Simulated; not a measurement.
Records of electronic-structure calculations.

**BePd (Pm-3m): relaxing the cell for a phonon run**

The structure is cubic, space group Pm-3m (No. 221). The conventional cell has a = 2.812 Å, b = 2.812 Å, c = 2.812 Å, α = 90.00°, β = 90.00°, γ = 90.00°. Nearest to Be lie 8 Pd at 2.44 Å. Nearest to Pd lie 8 Be at 2.44 Å. Farther neighbours are not listed.

```yaml
method: DFT r2SCAN, scalar-relativistic, plane waves, PAW
program: unnamed code
settings_of_one_run: cutoff 500 eV, 16×16×16 k-mesh, Methfessel-Paxton occupations, smearing width 0.15 eV
cost: 3 runs, 10 s in all on 4 threads of Arm Neoverse V2, shared host (the runs of this entry)
space_group_after_relaxation_within_0p01_a: Pm-3m
lattice_constant_a: 2.812 Å
lattice_constant_b: 2.812 Å
lattice_constant_c: 2.812 Å
volume_per_atom: 11.1 Å³
```

The forces vanish by symmetry and the pressure is -0.007 GPa, within the tolerances set. The cell now holds 11.12 Å³/atom. The relaxation keeps the symmetry of its start, so it says nothing on stability against lower symmetry.

[Logs are printed without paths, hosts, clocks, repeated set-up lines and the standing remarks that a program may print on its own settings, such as how far it seeks lower states.]

[Hosts, paths, dates, database ids (printed as entryN), source tags and the programs' standing remarks are cut or masked in the printed files.]
